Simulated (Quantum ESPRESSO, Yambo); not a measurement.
# Excitons of CaF2 (Fluorite): kernels and approximations, part 2 of 4

Aim: the absorption spectrum of CaF2 (Fluorite) with electron-hole interaction, and what each part of the kernel does.

Quantum ESPRESSO 7.5 and Yambo 5.3.0; PBE and many-body steps on it, plane waves. Known limits of the many-body steps: not at the basis limit; coarse k mesh; bindings not settled in the k mesh.

So far. Step 4 (Screening and self-energy, 4×4×4 mesh, 104 bands …): The gap on the mesh goes from 7.33 eV to 10.25 eV, a correction of +2.92 eV. Step 5 (Empty states on the mesh, 4×4×4 mesh, 21 bands): On this mesh the gap is 7.332 eV.

## 7. Excitons

Light makes an electron and a hole together. The Bethe-Salpeter equation adds their screened attraction and their exchange, in a window of bands around the gap.

This step: Bethe-Salpeter equation on PBE with a scissors shift, plane waves, norm-conserving pseudopotentials.

The input, bse3.in:

```
optics
bss
bse
em1s
dipoles
rim_cut
RandQpts= 1000000
RandGvec= 1 RL
Chimod= "HARTREE"
BSKmod= "SEX"
BSEmod= "resonant"
BSSmod= "d"
BSENGexx= 20 Ry
BSENGBlk= 4 Ry
% BSEQptR
 1 | 1 |
%
% BSEBands
 7 | 16 |
%
% BEnRange
 0 | 13 | eV
%
% BDmRange
 0.1 | 0.1 | eV
%
BEnSteps= 131
% BLongDir
 1 | 0 | 0 |
%
% BndsRnXs
 2 | 21 |
%
NGsBlkXs= 4 Ry
% LongDrXs
 1 | 1 | 1 |
%
% KfnQP_E
 2.987 | 1.0 | 1.0 |
%
WRbsWF
FFTGvecs= 32 Ry
```

On the command line:

```console
$ OMP_NUM_THREADS=1 mpirun -n 4 yambo -F bse3.in -J bse3 -C bse3 > bse3.log
```

Output:

```text
 Yambo, version 5.3.0

 [02] CORE Variables Setup
 =========================

  [... cell, symmetries and grids as in the set-up ...]

  [02.05] Energies & Occupations
  ==============================

  [X] === General ===
  [X] Electronic Temperature                        :  0.000000  0.000000 [eV K]
  [X] Bosonic    Temperature                        :  0.000000  0.000000 [eV K]
  [X] Finite Temperature mode                       : no
  [X] El. density                                   :  0.58914E+24 [cm-3]
  [X] Fermi Level                                   :  3.395697 [eV]

  [X] === Gaps and Widths ===
  [X] Conduction Band Min                           :  7.332239 [eV]
  [X] Valence Band Max                              :  0.000000 [eV]
  [X] Filled Bands                                  :  12
  [X] Empty Bands                                   :  13  21
  [X] Direct Gap                                    :  7.584992 [eV]
  [X] Direct Gap localized at k                     :  1
  [X] Indirect Gap                                  :  7.332239 [eV]
  [X] Indirect Gap between kpts                     :   7   1
  [X] Last valence band width                       :  0.829786 [eV]
  [X] 1st conduction band width                     :  2.070349 [eV]

 [03] Transferred momenta grid and indexing
 ==========================================

 [BZ sampling] Q-grid is User defined and/or read from the database

 IBZ Q-points                                      :   8
 BZ  Q-points                                      :   64

 K/Q-points units:
 rlu = crystal or reduced units; cc = cartesian coordinates; iku = interal k-units

 Q [1]          [rlu]:  0.000000  0.000000  0.000000
 Q [2]          [rlu]:  0.45732E-17  0.45732E-17  0.25000
 Q [3]          [rlu]: -0.91463E-17 -0.91463E-17 -0.50000
 Q [4]          [rlu]:  0.17148E-17  0.25000      0.25000
 Q [5]          [rlu]:  0.35773E-17  0.25000      0.50000
 Q [6]          [rlu]: -0.91463E-17  0.25000     -0.25000
 Q [7]          [rlu]: -0.34296E-17 -0.50000     -0.50000
 Q [8]          [rlu]:  0.250000 -0.500000 -0.250000

  [03.01] X + BSE indexes
  =======================

   [03.01.01] Sigma indexes
   ========================

 [04] Coloumb potential Random Integration (RIM)
 ===============================================

  [04.01] RIM initialization
  ==========================

  * Diagonal components only detected *

  8 x (sBL volume)        :  0.112787 [a.u.]
  sBZ random points       :  1000000
  Points outside the sBZ  :   7968281
  RL volume               :  0.902294 [a.u.]
  Integrated volume       :  0.905885 [a.u.]

  [04.02] RIM integrals
  =====================

  Gamma point sphere radius             :  0.087640 [a.u.]
  Points outside the sphere             :   800476
  [Int_sBZ(q=0) 1/q^2]*(Vol_sBZ)^(-1/3) =:  7.776341
                                 should be <:  7.795600

  Summary of Coulomb integrals for non-metallic bands |Q|[au] RIM/Bare

  Q [1] 0.100000E-4 0.997530 * Q [2] 0.263591 1.070250
  Q [4] 0.304368 1.068537 * Q [6] 0.430442 1.029264
  Q [5] 0.504738 1.023645 * Q [3] 0.527181 1.020007
  Q [7] 0.608736 1.016961 * Q [8] 0.680588 1.014075

 [WARNING] [BS] User bands 7-16 break level degeneracy

 [05] External/Internal QP corrections
 =====================================

 [QP_apply] Action to be applied: USER defined scissor

  [05.01]  QP corrections report
  ==============================

  [K+QP] === General ===
  [K+QP] Electronic Temperature                     :  0.000000  0.000000 [eV K]
  [K+QP] Bosonic    Temperature                     :  0.000000  0.000000 [eV K]
  [K+QP] Finite Temperature mode                    : no
  [K+QP] El. density                                :  0.58914E+24 [cm-3]
  [K+QP] Fermi Level                                :  0.000000 [eV]

  [K+QP] === Gaps and Widths ===
  [K+QP] Conduction Band Min                        :  10.31924 [eV]
  [K+QP] Valence Band Max                           :  0.000000 [eV]
  [K+QP] Filled Bands                               :  12
  [K+QP] Empty Bands                                :  13  21
  [K+QP] Direct Gap                                 :  10.57199 [eV]
  [K+QP] Direct Gap localized at k                  :  1
  [K+QP] Indirect Gap                               :  10.31924 [eV]
  [K+QP] Indirect Gap between kpts                  :   7   1
  [K+QP] Last valence band width                    :  0.829786 [eV]
  [K+QP] 1st conduction band width                  :  2.070349 [eV]

  [coarse-grid] Minimum Bare Gap        [ev]:  7.332239
  [coarse-grid] Minimum Gap Correction  [ev]:  2.987000

  Eqp @ K [1]
  -36.03117 -19.85520 -19.08481 -16.96212 -16.96212 -16.96212  -2.09025  -2.09025
   -2.09025  -0.25275  -0.25275  -0.25275  10.31924  12.17701  12.17701  14.21858
   14.21858  14.21858  19.97266  19.97266  19.97267
  Eqp @ K [2]
  -36.01474 -19.96631 -19.25234 -16.98285 -16.98285 -16.71656  -1.83825  -1.83825
   -1.66683  -0.80658  -0.50443  -0.50443  11.61574  12.28520  12.28520  13.83882
   14.08433  14.08433  17.99001  21.18840  21.18842
  Eqp @ K [3]
  -35.99824 -19.98825 -19.50990 -17.00337 -17.00337 -16.46023  -1.49648  -1.49648
   -1.27634  -1.22793  -0.82979  -0.82979  12.38959  12.38959  12.75630  13.75395
   13.95114  13.95114  16.75440  22.83069  22.83074
  Eqp @ K [4]
[...]
14.01821  14.01821  19.42763  20.33823  20.33823
  Eqp @ K [5]
[...]
-1.59219  -0.56758  -0.48121  -0.40075  11.56172  12.71437  12.87827  13.33984
   13.90089  15.37669  17.69093  20.42212  21.33580
  [... 2 further k-points ...]
  Eqp @ K [8]
  -35.98735 -19.84584 -19.84584 -17.06738 -16.62074 -16.62074  -2.23689  -2.11399
   -1.03335  -1.03335  -0.27483  -0.08882  11.45351  12.75118  12.94153  12.94153
   13.88490  17.44150  18.66494  18.66494  18.71565

 [06] Dipoles
 ============

  [06.01] Setup: observables and procedures
  =========================================

  [WARNING] [r,Vnl^pseudo] included in position and velocity dipoles.

  [WARNING] In case H contains other non local terms, these are neglected

 [07] Static Dielectric Matrix
 =============================

 [WR./bse3//ndb.em1s]------------------------------------------------------------
  Brillouin Zone Q/K grids (IBZ/BZ)                :    8   64    8   64
  RL vectors                                       :   893 [WF]
  Coulomb cutoff potential                         : none
  Electronic Temperature                           :  0.000000 [K]
  Bosonic    Temperature                           :  0.000000 [K]
  Static diel. fun.  energies                      : Perdew, Burke & Ernzerhof(X)+Perdew, Burke & Ernzerhof(C)
  wavefunctions                                    : Perdew, Burke & Ernzerhof(X)+Perdew, Burke & Ernzerhof(C)
  Global Gauge                                     : length
  X matrix size                                    :   51
  X band range                                     :   2  21
  X e/h energy range                               : -1.000000 -1.000000 [eV]
  X Time ordering                                  : T
  X Hxc Kernel                                     : HARTREE
  X Drude frequency                                :  0.000000  0.000000
  X poles                                          :  100.0000 [o/o]
  RL vectors in the sum                            :   893
  [r,Vnl] included                                 : yes
  Field direction                                  :  0.577350E-5  0.577350E-5  0.577350E-5
  BZ energy Double Grid                            : no
  BZ energy DbGd points                            : 0
  BZ Q point size factor                           : -1.000000
  X Optical Averaged directions                    : none

 [08] Bethe Salpeter Equation driver
 ===================================

  [08.01] Bethe Salpeter Equation @q1
  ===================================

   [08.01.01] Transition pre-analysis @q1
   ======================================

   [08.01.02] Transition Groups build-up @q1
   =========================================

   [BSK] Transition groups (total):  16
   [BSK] Size (resonant):  1536
   [BSK]         (total):  1536
   [BSK] N. of matrices :  1

   [08.01.03] Loading Dipoles @q1
   ==============================

   [08.01.04] Independent Particles properties @q1
   ===============================================

   ==========================================================

   [BSE] Exchange components :   459
   [BSE] Correlation components :   51  229

    [08.01.05.01] Screened interaction header I/O
    =============================================

    [08.01.05.02] Main kernel loop
    ==============================

    [08.01.05.03] Wave-Function Phases
    ==================================

    [BSE] WF phases found       :  20.02604 [o/o]

   [08.01.06] BSE solver(s) @q1
   ============================

   [08.01.07] Diago Solver @q1
   ===========================

 [11] Game Over & Game summary
```

Numbers from this step:

```
transitions in the window                                      : 1536
direct gap of the transition levels                            : 10.57 eV
lowest state                                                   : 9.006 eV
first strong exciton (over a fiftieth of the strongest listed) : 9.006 eV
binding of the lowest state below the direct gap               : 1.566 eV
Coulomb term of one mesh cell                                  : 1.494 eV
```

The binding is 1.0 times the screened Coulomb term of one mesh cell (1.49 eV), so it is not shown settled.

The lowest state lies at 9.006 eV, 1.566 eV under the direct gap.

Lines within 3 meV are set at the lowest of them, and the highest group, which the list may cut short, is left out. Exciton lines, with heights relative to the strongest:

```csv
position (eV),lines merged,"strength, relative"
9.006,3,64
9.073,2,0.0
9.110,3,0.0
9.235,3,0.0
9.723,3,0.0
9.773,1,0.0
9.827,3,35
9.928,3,100
9.953,2,0.0
```

The ε₂ has structure finer than the step of the table below, so its rows give means over 0.5 eV, whole bins alone (the curve runs from 0 to 13 eV). Peaks (eV: height): BSE 9.00: 6.93, 9.90: 12.3, 10.50: 3.82; no electron-hole interaction 12.10: 2.69, 12.80: 4.36.

Field along x; broadening 0.1 eV; transition window only. Limits: finite bands, cutoff and mesh; coarse k mesh; exciton not shown settled in the k mesh. Table of ε₂ by photon energy; means over each step:

```csv
photon energy (eV),BSE,no electron-hole interaction
0.5,0.00347,0.00193
1.0,0.00387,0.00209
1.5,0.00434,0.00228
2.0,0.00491,0.00248
2.5,0.00560,0.00272
3.0,0.00644,0.00299
3.5,0.00750,0.00331
4.0,0.00884,0.00368
4.5,0.0106,0.00412
5.0,0.0129,0.00465
5.5,0.0162,0.00528
6.0,0.0209,0.00605
6.5,0.0281,0.00702
7.0,0.0403,0.00824
7.5,0.0637,0.00984
8.0,0.123,0.0120
8.5,0.442,0.0150
9.0,3.39,0.0196
9.5,1.92,0.0277
10.0,6.47,0.0522
10.5,2.39,0.301
11.0,1.32,0.122
11.5,1.20,0.196
12.0,0.739,1.39
12.5,0.619,2.03
```

The program warns that the window of bands cuts a degenerate level, which breaks the symmetry of states and spectrum.

## 8. Triplet (no exchange term)

bse4.in, as its differences from bse3.in of step 7:

```diff
@@ -12,3 +12,3 @@
 BSSmod= "d"
-BSENGexx= 20 Ry
+BSENGexx= 1 RL
 BSENGBlk= 4 Ry
```

On the command line:

```console
$ OMP_NUM_THREADS=1 mpirun -n 4 yambo -F bse4.in -J bse4,bse3_W -C bse4 > bse4.log
```

Output:

```text
 Yambo, version 5.3.0

 [02] CORE Variables Setup
 =========================

  [... cell, symmetries and grids as in the set-up ...]

  [02.05] Energies & Occupations
  ==============================

  [X] === General ===
  [X] Electronic Temperature                        :  0.000000  0.000000 [eV K]
  [X] Bosonic    Temperature                        :  0.000000  0.000000 [eV K]
  [X] Finite Temperature mode                       : no
  [X] El. density                                   :  0.58914E+24 [cm-3]
  [X] Fermi Level                                   :  3.395697 [eV]

  [X] === Gaps and Widths ===
  [X] Conduction Band Min                           :  7.332239 [eV]
  [X] Valence Band Max                              :  0.000000 [eV]
  [X] Filled Bands                                  :  12
  [X] Empty Bands                                   :  13  21
  [X] Direct Gap                                    :  7.584992 [eV]
  [X] Direct Gap localized at k                     :  1
  [X] Indirect Gap                                  :  7.332239 [eV]
  [X] Indirect Gap between kpts                     :   7   1
  [X] Last valence band width                       :  0.829786 [eV]
  [X] 1st conduction band width                     :  2.070349 [eV]

 [03] Transferred momenta grid and indexing
 ==========================================

 IBZ Q-points                                      :   8
 BZ  Q-points                                      :   64

 K/Q-points units:
 rlu = crystal or reduced units; cc = cartesian coordinates; iku = interal k-units

 Q [1]          [rlu]:  0.000000  0.000000  0.000000
 Q [2]          [rlu]:  0.45732E-17  0.45732E-17  0.25000
 Q [3]          [rlu]: -0.91463E-17 -0.91463E-17 -0.50000
[...]
[K+QP] Direct Gap                                 :  10.57199 [eV]
  [K+QP] Direct Gap localized at k                  :  1
  [K+QP] Indirect Gap                               :  10.31924 [eV]
  [K+QP] Indirect Gap between kpts                  :   7   1
  [K+QP] Last valence band width                    :  0.829786 [eV]
  [K+QP] 1st conduction band width                  :  2.070349 [eV]

  [coarse-grid] Minimum Bare Gap        [ev]:  7.332239
  [coarse-grid] Minimum Gap Correction  [ev]:  2.987000

  Eqp @ K [1]
  -36.03117 -19.85520 -19.08481 -16.96212 -16.96212 -16.96212  -2.09025  -2.09025
   -2.09025  -0.25275  -0.25275  -0.25275  10.31924  12.17701  12.17701  14.21858
   14.21858  14.21858  19.97266  19.97266  19.97267
  Eqp @ K [2]
  -36.01474 -19.96631 -19.25234 -16.98285 -16.98285 -16.71656  -1.83825  -1.83825
[...]
14.08433  14.08433  17.99001  21.18840  21.18842
  Eqp @ K [3]
[...]
13.95114  13.95114  16.75440  22.83069  22.83074
  Eqp @ K [4]
[...]
14.01821  14.01821  19.42763  20.33823  20.33823
  Eqp @ K [5]
[...]
13.90089  15.37669  17.69093  20.42212  21.33580
  [... 2 further k-points ...]
  Eqp @ K [8]
  -35.98735 -19.84584 -19.84584 -17.06738 -16.62074 -16.62074  -2.23689  -2.11399
   -1.03335  -1.03335  -0.27483  -0.08882  11.45351  12.75118  12.94153  12.94153
   13.88490  17.44150  18.66494  18.66494  18.71565

 [06] Dipoles
 ============

  [06.01] Setup: observables and procedures
  =========================================

  [WARNING] [r,Vnl^pseudo] included in position and velocity dipoles.

  [WARNING] In case H contains other non local terms, these are neglected

 [07] Static Dielectric Matrix
 =============================

    [08.01.05.02] Main kernel loop
    ==============================

    [08.01.05.03] Wave-Function Phases
    ==================================

    [BSE] WF phases found       :  20.02604 [o/o]

   [08.01.06] BSE solver(s) @q1
   ============================

   [08.01.07] Diago Solver @q1
   ===========================

 [11] Game Over & Game summary
```

The lowest triplet lies at 8.887 eV; without spin-orbit coupling triplets are dark, so no spectrum is read.

The program warns that the window of bands cuts a degenerate level, which breaks the symmetry of states and spectrum.

## 9. Empty states on the mesh, 6×6×6 mesh, 21 bands

This step: Quantum ESPRESSO 7.5; DFT, PBE, plane waves, norm-conserving pseudopotentials.

The input, pw.in:

```
&control
  calculation = 'nscf'
  prefix = 'x'
  outdir = 'o'
  pseudo_dir = 'pseudo'
/
&system
  ibrav = 0
  nat = 3
  ntyp = 2
  ecutwfc = 72.0
  nbnd = 21
  force_symmorphic = .true.
/
&electrons
  conv_thr = 1e-9
  electron_maxstep = 80
  diago_full_acc = .true.
  diago_thr_init = 5e-6
/
ATOMIC_SPECIES
  Ca 40.078 Ca.upf
  F 18.998 F.upf
CELL_PARAMETERS angstrom
  0.0000000000 2.7310000000 2.7310000000
  2.7310000000 0.0000000000 2.7310000000
  2.7310000000 2.7310000000 -0.0000000000
ATOMIC_POSITIONS crystal
  Ca 0.0000000000 0.0000000000 0.0000000000
  F 0.2500000000 0.2500000000 0.2500000000
  F 0.7500000000 0.7500000000 0.7500000000
K_POINTS automatic
  6 6 6 0 0 0
```

On the command line:

```console
$ OMP_NUM_THREADS=1 mpirun -n 4 pw.x -nk 4 -in pw.in > pw.out
```

Output:

```text
[banner, memory and clock lines left out]
Program PWSCF v.7.5 starts

     Atomic positions and unit cell read from directory:
     o/x.save/

     Message from routine setup:
     using ibrav=0 with symmetry is DISCOURAGED, use correct ibrav instead

     G-vector sticks info

     bravais-lattice index     =            0
     lattice parameter (alat)  =       7.2985  a.u.
     unit-cell volume          =     274.9107 (a.u.)^3
     number of atoms/cell      =            3
     number of atomic types    =            2
     number of electrons       =        24.00
[...]
-32.6273 -16.5253 -15.7617 -13.5768 -13.5768 -13.4458   1.4256   1.4256
     1.5191   2.8469   3.0209   3.0209  11.3978  12.6401  12.6401  14.3921
    14.5600  14.5600  19.2560  20.9584  20.9584

          k = 0.2357 0.2357-0.2357 (  2824 PWs)   bands (ev):

   -32.6108 -16.5952 -15.9723 -13.5974 -13.5974 -13.1934   1.7080   1.7080
     1.9335   2.3614   2.7472   2.7472  12.5975  12.7468  12.7468  14.2079
    14.4263  14.4263  17.6844  22.3294  22.3294

          k =-0.3536-0.3536 0.3536 (  2824 PWs)   bands (ev):

     [... further k-points ...]

     highest occupied, lowest unoccupied level (ev):     3.3957   10.7279

     XML data file, pseudopotentials, collected wavefunctions
```

The job ended after 2.3 s (4 MPI ranks; peak memory 0.21 GiB; 8.8 s of CPU time).

This step gave:

```
gap                                                           : 7.332 eV
k of the valence top                                          : 0, -0.5, -0.5
k of the conduction bottom                                    : 0, 0, 0
least direct gap                                              : 7.585 eV
k points computed                                             : 16
lowest point of the top converged band, above the valence top : 16.66 eV
```

On this mesh the gap is 7.332 eV.

## 10. Conversion and set-up

This step: Yambo 5.3.0; conversion and set-up on PBE, plane waves, norm-conserving pseudopotentials.

On the command line:

```console
$ (cd o/x.save; p2y > p2y.log; mv SAVE ../..); yambo > setup.log
```

Output:

```text
 Yambo, version 5.3.0

 [02] CORE Variables Setup
 =========================

  [02.01] Unit cells
  ==================

  Cell kind             :  FCC
  Atoms in the cell     :  Ca  F
  number of Ca atoms    :  1
  number of F  atoms    :  2

  List of atomic masses
  Mass of Ca    :  40.07800
  Mass of F     :  18.99800

  List of atomic coordinates    : [cc]
  Ca1       :  0.000000  0.000000  0.000000  order 1
  F1       :  2.580421  2.580421  2.580421  order 2
  F2       :  7.741263  7.741263  7.741263  order 3

  Alat factors          :  5.160842  5.160842  5.160842 [a.u.]
[...]
Q [ 1]         [rlu]:  0.000000  0.000000  0.000000
 Q [ 2]         [rlu]:  0.65164E-17  0.65164E-17  0.16667
 Q [ 3]         [rlu]:  0.13033E-16  0.13033E-16  0.33333
[...]
Q [ 8]         [rlu]: -0.91463E-17  0.16667     -0.33333
 Q [ 9]         [rlu]: -0.13033E-16  0.16667     -0.16667
 Q [10]         [rlu]:  0.22864E-17  0.33333      0.33333
     [... 4 further rows ...]
 Q [15]         [rlu]:  0.166667  0.333333 -0.333333
 Q [16]         [rlu]:  0.166667 -0.500000 -0.333333

  [03.01] X indexes
  =================

   [03.01.01] Sigma indexes
   ========================

 [06] Game Over & Game summary
```

(Continued in part 3 of 4.)

[Paths, hosts, dates, memory and timing lines, banners, echoed tables and standing remarks are left out of the program output.]

[Logs are printed without paths, hosts, clocks, repeated set-up lines and the standing remarks that a program may print on its own settings, such as how far it seeks lower states.]

[Runs of the session that timed out or met a known fault of the program may be left out.]

[Hosts, paths, dates, database ids (printed as entryN), source tags and the programs' standing remarks are cut or masked in the printed files.]
